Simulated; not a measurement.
# A scaling study of G0W0 on NaHO (Cmcm), part 2 of 2

Wanted: scaling of time and memory of G0W0 for NaHO (Cmcm), at one physical accuracy.

G0W0 on LDA, plane waves, PAW. Known limits of the many-body steps: not at the basis limit; coarse k mesh.

So far. Step 7 (8 threads, 4×4×4 mesh): Against the run with 4×4×4 mesh, 64 empty bands, screening to 60 eV, the gap moves by +0.000 eV. Step 8 (12 atoms (1×1×2 cells), 4×4×2 mesh): The gap on the mesh goes from 2.90 eV to 5.53 eV, a correction of +2.63 eV. Between the two edge states, bare exchange in place of the xc potential would open the gap by 10.36 eV, and correlation takes back 7.73 eV.

## Step 9: 24 atoms (2×1×2 cells), 2×4×2 mesh

File input.yaml:

```yaml
crystal:
  lattice:
    - [3.3685873872, -10.9025168412, 0.0]
    - [1.6842936936, 5.4512584206, 0.0]
    - [0.0, 0.0, 6.7062892]
  atoms:
    - { symbol: Na, position: [0.1696555, 0.660689, 0.125] }
    - { symbol: Na, position: [0.3303445, 0.339311, 0.375] }
    - { symbol: H, position: [0.02097817, 0.95804366, 0.125] }
    - { symbol: H, position: [0.47902183, 0.04195634, 0.375] }
    - { symbol: O, position: [0.434762825, 0.13047435, 0.375] }
    - { symbol: O, position: [0.065237175, 0.86952565, 0.125] }
    - { symbol: Na, position: [0.1696555, 0.660689, 0.625] }
    - { symbol: Na, position: [0.3303445, 0.339311, 0.875] }
    - { symbol: H, position: [0.02097817, 0.95804366, 0.625] }
    - { symbol: H, position: [0.47902183, 0.04195634, 0.875] }
    - { symbol: O, position: [0.434762825, 0.13047435, 0.875] }
    - { symbol: O, position: [0.065237175, 0.86952565, 0.625] }
    - { symbol: Na, position: [0.6696555, 0.660689, 0.125] }
    - { symbol: Na, position: [0.8303445, 0.339311, 0.375] }
    - { symbol: H, position: [0.52097817, 0.95804366, 0.125] }
    - { symbol: H, position: [0.97902183, 0.04195634, 0.375] }
    - { symbol: O, position: [0.934762825, 0.13047435, 0.375] }
    - { symbol: O, position: [0.565237175, 0.86952565, 0.125] }
    - { symbol: Na, position: [0.6696555, 0.660689, 0.625] }
    - { symbol: Na, position: [0.8303445, 0.339311, 0.875] }
    - { symbol: H, position: [0.52097817, 0.95804366, 0.625] }
    - { symbol: H, position: [0.97902183, 0.04195634, 0.875] }
    - { symbol: O, position: [0.934762825, 0.13047435, 0.875] }
    - { symbol: O, position: [0.565237175, 0.86952565, 0.625] }
kpoints:
  mp_grid: { grid: [2, 4, 2] }
hamiltonian:
  xc: lda
scf:
  occupations: { method: fixed }
gw:
  n_empty_bands: 256
  ecut_chi: 60.0
  qp_bands: [v1, c1]
  qp_kpoints: band_edges
  screening: { model: contour_deformation }
```

The run is started by

```bash
> dft run input.yaml --threads 16 --pin off --max-ram 36864MiB --backend cpu --events-out ev --progress --plain --runs-dir out
```

Numbers of over 12 decimals in the logs are rounded to 6 here.

Output:

```text
[...]
Crystal: 24 atoms, lattice volume = 246.296 Å³
Basis set: ecut = 420 eV, 4823 PW (Γ)
Bands: 88, of which v1, the nominal top of the filled ones, is band 64 counted from 1 (63 counted from 0)
Symmetry: 16 space group operations
[...]
k-points: 12 of 16
[...]
4    65      5.8658    -6.9243    -3.2067   -11.7909  0.8334     7.5758     7.5257  root
[...]
9    64      1.6808   -25.9717     4.6731   -20.0715  0.7602     0.4195     0.4537  root
     9    65      6.3225    -7.5754    -3.0715   -12.2773  0.8297     8.0029     7.9530  root
    10    64      1.6802   -25.9269     4.6230   -20.1029  0.7612     0.4470     0.4791  root
    10    65      6.5453    -7.4733    -3.1712   -12.3386  0.8276     8.2953     8.2393  root
[key lines of the parts left out:]
SCF converged after 7 iterations
Free energy (F): -16312.044214 eV
Fermi energy:    1.807816 eV
```

It took 61 s on 16 threads of Arm Neoverse V1, shared host; peak memory 3.6 GiB; 15 min of CPU time.

This step gave:

```
bands summed                                 : 320
RPA ε∞ on this mesh (eigenvalues)            : 2.302, 2.415, 2.601
plane waves in the screening matrix          : 273
G0W0 gap on the mesh                         : 5.530 eV
k of the valence top                         : 0, 0, 0
k of the conduction bottom                   : 0, 0, 0
starting gap on the mesh                     : 2.898 eV
least direct G0W0 gap on the computed points : 5.530 eV
```

The gap on the mesh goes from 2.90 eV to 5.53 eV, a correction of +2.63 eV. Between the two edge states, bare exchange in place of the xc potential would open the gap by 10.36 eV, and correlation takes back 7.73 eV.

## Step 10: 48 atoms (2×2×2 cells), 2×2×2 mesh

File input.yaml:

```yaml
crystal:
  lattice:
    - [3.3685873872, -10.9025168412, 0.0]
    - [3.3685873872, 10.9025168412, 0.0]
    - [0.0, 0.0, 6.7062892]
  atoms:
    - { symbol: Na, position: [0.1696555, 0.3303445, 0.125] }
    - { symbol: Na, position: [0.3303445, 0.1696555, 0.375] }
    - { symbol: H, position: [0.02097817, 0.47902183, 0.125] }
    - { symbol: H, position: [0.47902183, 0.02097817, 0.375] }
    - { symbol: O, position: [0.434762825, 0.065237175, 0.375] }
    - { symbol: O, position: [0.065237175, 0.434762825, 0.125] }
    - { symbol: Na, position: [0.1696555, 0.3303445, 0.625] }
    - { symbol: Na, position: [0.3303445, 0.1696555, 0.875] }
    - { symbol: H, position: [0.02097817, 0.47902183, 0.625] }
    - { symbol: H, position: [0.47902183, 0.02097817, 0.875] }
    - { symbol: O, position: [0.434762825, 0.065237175, 0.875] }
    - { symbol: O, position: [0.065237175, 0.434762825, 0.625] }
    - { symbol: Na, position: [0.1696555, 0.8303445, 0.125] }
    - { symbol: Na, position: [0.3303445, 0.6696555, 0.375] }
    - { symbol: H, position: [0.02097817, 0.97902183, 0.125] }
    - { symbol: H, position: [0.47902183, 0.52097817, 0.375] }
    - { symbol: O, position: [0.434762825, 0.565237175, 0.375] }
    - { symbol: O, position: [0.065237175, 0.934762825, 0.125] }
    - { symbol: Na, position: [0.1696555, 0.8303445, 0.625] }
    - { symbol: Na, position: [0.3303445, 0.6696555, 0.875] }
    - { symbol: H, position: [0.02097817, 0.97902183, 0.625] }
    - { symbol: H, position: [0.47902183, 0.52097817, 0.875] }
    - { symbol: O, position: [0.434762825, 0.565237175, 0.875] }
    - { symbol: O, position: [0.065237175, 0.934762825, 0.625] }
    - { symbol: Na, position: [0.6696555, 0.3303445, 0.125] }
    - { symbol: Na, position: [0.8303445, 0.1696555, 0.375] }
    - { symbol: H, position: [0.52097817, 0.47902183, 0.125] }
    - { symbol: H, position: [0.97902183, 0.02097817, 0.375] }
    - { symbol: O, position: [0.934762825, 0.065237175, 0.375] }
    - { symbol: O, position: [0.565237175, 0.434762825, 0.125] }
    - { symbol: Na, position: [0.6696555, 0.3303445, 0.625] }
    - { symbol: Na, position: [0.8303445, 0.1696555, 0.875] }
    - { symbol: H, position: [0.52097817, 0.47902183, 0.625] }
    - { symbol: H, position: [0.97902183, 0.02097817, 0.875] }
    - { symbol: O, position: [0.934762825, 0.065237175, 0.875] }
    - { symbol: O, position: [0.565237175, 0.434762825, 0.625] }
    - { symbol: Na, position: [0.6696555, 0.8303445, 0.125] }
    - { symbol: Na, position: [0.8303445, 0.6696555, 0.375] }
    - { symbol: H, position: [0.52097817, 0.97902183, 0.125] }
    - { symbol: H, position: [0.97902183, 0.52097817, 0.375] }
    - { symbol: O, position: [0.934762825, 0.565237175, 0.375] }
    - { symbol: O, position: [0.565237175, 0.934762825, 0.125] }
    - { symbol: Na, position: [0.6696555, 0.8303445, 0.625] }
    - { symbol: Na, position: [0.8303445, 0.6696555, 0.875] }
    - { symbol: H, position: [0.52097817, 0.97902183, 0.625] }
    - { symbol: H, position: [0.97902183, 0.52097817, 0.875] }
    - { symbol: O, position: [0.934762825, 0.565237175, 0.875] }
    - { symbol: O, position: [0.565237175, 0.934762825, 0.625] }
kpoints:
  mp_grid: { grid: [2, 2, 2] }
hamiltonian:
  xc: lda
scf:
  occupations: { method: fixed }
gw:
  n_empty_bands: 512
  ecut_chi: 60.0
  qp_bands: [v1, c1]
  qp_kpoints: band_edges
  screening: { model: contour_deformation }
```

Output:

```text
[...]
Crystal: 48 atoms, lattice volume = 492.591 Å³
Basis set: ecut = 420 eV, 9601 PW (Γ)
Bands: 176, of which v1, the nominal top of the filled ones, is band 128 counted from 1 (127 counted from 0)
Symmetry: 64 space group operations
[...]
k-points: 6 of 8
[...]
3   128      1.2105   -25.1625     4.6101   -19.2606  0.7579    -0.1221    -0.0812  root
     3   129      7.0455    -8.0386    -3.1021   -12.8636  0.8223     8.8314     8.7684  root
     4   128      1.7410   -26.0152     4.5999   -20.2275  0.7621     0.5223     0.5532  root
     4   129      5.2058    -6.6833    -3.1422   -11.3661  0.8407     6.7851     6.7464  root
     5   128      1.6808   -25.9717     4.6730   -20.0715  0.7602     0.4194     0.4536  root
     5   129      6.3225    -7.5754    -3.0716   -12.2773  0.8297     8.0028     7.9529  root
[key lines of the parts left out:]
SCF converged after 7 iterations
Free energy (F): -32624.088429 eV
Fermi energy:    1.807801 eV
```

Wall time 2.4 min (16 threads); peak memory 8.2 GiB; 36 min of CPU time.

Numbers from this step:

| Quantity | Value |
| --- | --- |
| bands summed | 640 |
| RPA ε∞ on this mesh (eigenvalues) | 2.302, 2.415, 2.601 |
| plane waves in the screening matrix | 529 |
| G0W0 gap on the mesh | 5.530 eV |
| k of the valence top | 0, 0, 0 |
| k of the conduction bottom | 0, 0, 0 |
| starting gap on the mesh | 2.898 eV |
| least direct G0W0 gap on the computed points | 5.530 eV |

The gap on the mesh goes from 2.90 eV to 5.53 eV, a correction of +2.63 eV. Between the two edge states, bare exchange in place of the xc potential would open the gap by 10.36 eV, and correlation takes back 7.73 eV.

## Step 11: 96 atoms (2×2×4 cells), 2×2×1 mesh

File input.yaml:

```yaml
crystal:
  lattice:
    - [3.3685873872, -10.9025168412, 0.0]
    - [3.3685873872, 10.9025168412, 0.0]
    - [0.0, 0.0, 13.4125784]
  atoms:
    - { symbol: Na, position: [0.1696555, 0.3303445, 0.0625] }
    - { symbol: Na, position: [0.3303445, 0.1696555, 0.1875] }
    - { symbol: H, position: [0.02097817, 0.47902183, 0.0625] }
    - { symbol: H, position: [0.47902183, 0.02097817, 0.1875] }
    - { symbol: O, position: [0.434762825, 0.065237175, 0.1875] }
    - { symbol: O, position: [0.065237175, 0.434762825, 0.0625] }
    - { symbol: Na, position: [0.1696555, 0.3303445, 0.3125] }
    - { symbol: Na, position: [0.3303445, 0.1696555, 0.4375] }
    - { symbol: H, position: [0.02097817, 0.47902183, 0.3125] }
    - { symbol: H, position: [0.47902183, 0.02097817, 0.4375] }
    - { symbol: O, position: [0.434762825, 0.065237175, 0.4375] }
    - { symbol: O, position: [0.065237175, 0.434762825, 0.3125] }
    - { symbol: Na, position: [0.1696555, 0.3303445, 0.5625] }
    - { symbol: Na, position: [0.3303445, 0.1696555, 0.6875] }
    - { symbol: H, position: [0.02097817, 0.47902183, 0.5625] }
    - { symbol: H, position: [0.47902183, 0.02097817, 0.6875] }
    - { symbol: O, position: [0.434762825, 0.065237175, 0.6875] }
    - { symbol: O, position: [0.065237175, 0.434762825, 0.5625] }
    - { symbol: Na, position: [0.1696555, 0.3303445, 0.8125] }
    - { symbol: Na, position: [0.3303445, 0.1696555, 0.9375] }
    - { symbol: H, position: [0.02097817, 0.47902183, 0.8125] }
    - { symbol: H, position: [0.47902183, 0.02097817, 0.9375] }
    - { symbol: O, position: [0.434762825, 0.065237175, 0.9375] }
    - { symbol: O, position: [0.065237175, 0.434762825, 0.8125] }
    - { symbol: Na, position: [0.1696555, 0.8303445, 0.0625] }
    - { symbol: Na, position: [0.3303445, 0.6696555, 0.1875] }
    - { symbol: H, position: [0.02097817, 0.97902183, 0.0625] }
    - { symbol: H, position: [0.47902183, 0.52097817, 0.1875] }
    - { symbol: O, position: [0.434762825, 0.565237175, 0.1875] }
    - { symbol: O, position: [0.065237175, 0.934762825, 0.0625] }
[... 60 atom lines left out ...]
    - { symbol: Na, position: [0.6696555, 0.8303445, 0.8125] }
    - { symbol: Na, position: [0.8303445, 0.6696555, 0.9375] }
    - { symbol: H, position: [0.52097817, 0.97902183, 0.8125] }
    - { symbol: H, position: [0.97902183, 0.52097817, 0.9375] }
    - { symbol: O, position: [0.934762825, 0.565237175, 0.9375] }
    - { symbol: O, position: [0.565237175, 0.934762825, 0.8125] }
kpoints:
  mp_grid: { grid: [2, 2, 1] }
hamiltonian:
  xc: lda
scf:
  occupations: { method: fixed }
gw:
  n_empty_bands: 1024
  ecut_chi: 60.0
  qp_bands: [v1, c1]
  qp_kpoints: band_edges
  screening: { model: contour_deformation }
```

Output:

```text
[...]
Crystal: 96 atoms, lattice volume = 985.183 Å³
Basis set: ecut = 420 eV, 19259 PW (Γ)
Bands: 352, of which v1, the nominal top of the filled ones, is band 256 counted from 1 (255 counted from 0)
Symmetry: 128 space group operations
[...]
k-points: 3 of 4
[...]
0   256      1.8078   -26.0923     4.5909   -20.3310  0.7626     0.6079     0.6374  root
     0   257      4.7053    -6.2669    -3.1411   -10.8699  0.8455     6.1999     6.1672  root
     1   256      1.7635   -26.0113     4.6110   -20.2196  0.7618     0.5523     0.5827  root
     1   257      6.0989    -7.9223    -3.0362   -12.5978  0.8304     7.7863     7.7382  root
     2   256      1.7410   -26.0152     4.5997   -20.2275  0.7621     0.5221     0.5530  root
     2   257      5.2058    -6.6832    -3.1424   -11.3661  0.8407     6.7850     6.7463  root
[key lines of the parts left out:]
SCF converged after 8 iterations
Free energy (F): -65248.176857 eV
Fermi energy:    1.807774 eV
```

It took 7.2 min on 16 threads; peak memory 18 GiB; 1.7 h of CPU time.

Numbers from this step:

```yaml
bands_summed: 1280
rpa_eps_infinity_on_this_mesh_eigenvalues: 2.302, 2.415, 2.601
plane_waves_in_the_screening_matrix: 1061
g0w0_gap_on_the_mesh: 5.530 eV
k_of_the_valence_top: 0, 0, 0
k_of_the_conduction_bottom: 0, 0, 0
starting_gap_on_the_mesh: 2.898 eV
least_direct_g0w0_gap_on_the_computed_points: 5.530 eV
```

The gap on the mesh goes from 2.90 eV to 5.53 eV, a correction of +2.63 eV. Between the two edge states, bare exchange in place of the xc potential would open the gap by 10.36 eV, and correlation takes back 7.73 eV.

## Step 12: The runs together

A supercell on the folded mesh samples the same points as the primitive cell, so the gap should stay. Times are wall times on shared hardware, named with each run.

| run | mesh | irreducible k | bands | screening plane waves | threads | gap (eV) | time | CPU time | host memory (GiB) |
| --- | --- | --- | --- | --- | --- | --- | --- | --- | --- |
| 6 atoms (1×1×1 cells) | 4×4×4 | 21 | 80 | 69 | 16 | 5.530 | 6.1 s | 74 s | 0.56 |
| no symmetry | 4×4×4 | 36 | 80 | 69 | 16 | 5.530 | 17 s | 3.6 min | 0.80 |
| 1 thread | 4×4×4 | 21 | 80 | 69 | 1 | 5.530 | 49 s | 49 s | 0.32 |
| 2 threads | 4×4×4 | 21 | 80 | 69 | 2 | 5.530 | 26 s | 50 s | 0.32 |
| 4 threads | 4×4×4 | 21 | 80 | 69 | 4 | 5.530 | 14 s | 52 s | 0.34 |
| 8 threads | 4×4×4 | 21 | 80 | 69 | 8 | 5.530 | 8.6 s | 57 s | 0.41 |
| 12 atoms (1×1×2 cells) | 4×4×2 | 14 | 160 | 137 | 16 | 5.530 | 14 s | 3.3 min | 1.3 |
| 24 atoms (2×1×2 cells) | 2×4×2 | 12 | 320 | 273 | 16 | 5.530 | 61 s | 15 min | 3.6 |
| 48 atoms (2×2×2 cells) | 2×2×2 | 6 | 640 | 529 | 16 | 5.530 | 2.4 min | 36 min | 8.2 |
| 96 atoms (2×2×4 cells) | 2×2×1 | 3 | 1280 | 1061 | 16 | 5.530 | 7.2 min | 1.7 h | 18 |

## Step 13: Summary of results

- 6 atoms (1×1×1 cells): 6.1 s, gap 5.53 eV
- no symmetry: 17 s, gap 5.53 eV
- 1 thread: 49 s, gap 5.53 eV
- 2 threads: 26 s, gap 5.53 eV
- 4 threads: 14 s, gap 5.53 eV
- 8 threads: 8.6 s, gap 5.53 eV
- 12 atoms (1×1×2 cells): 14 s, gap 5.53 eV
- 24 atoms (2×1×2 cells): 61 s, gap 5.53 eV
- 48 atoms (2×2×2 cells): 2.4 min, gap 5.53 eV
- 96 atoms (2×2×4 cells): 7.2 min, gap 5.53 eV

**Reading.** From 6 to 96 atoms the gap stays within 0.000 eV, while the time grows 71-fold. Over the last step it grows as about the power 1.6 of the size; fewer k points offset part of the fourth-power cost of the screening. Without symmetry the mesh holds 36 points in place of 21, the run takes 2.8 times as long and the gap changes by +0.000 eV. Going from 1 to 16 threads speeds the run 8.0-fold, an efficiency of about 50 %. The host was shared, so single times are good to a factor of about two.

[Paths, hosts, dates, memory and timing lines, banners, echoed tables and standing remarks are left out of the program output.]

[Logs are printed without paths, hosts, clocks, repeated set-up lines and the standing remarks that a program may print on its own settings, such as how far it seeks lower states.]

[Runs of the session that timed out or met a known fault of the program may be left out.]

[Cells called generated may have been cut or substituted from an entry of the Crystallography Open Database or the Materials Project.]

[Hosts, paths, dates, database ids (printed as entryN), source tags and the programs' standing remarks are cut or masked in the printed files.]
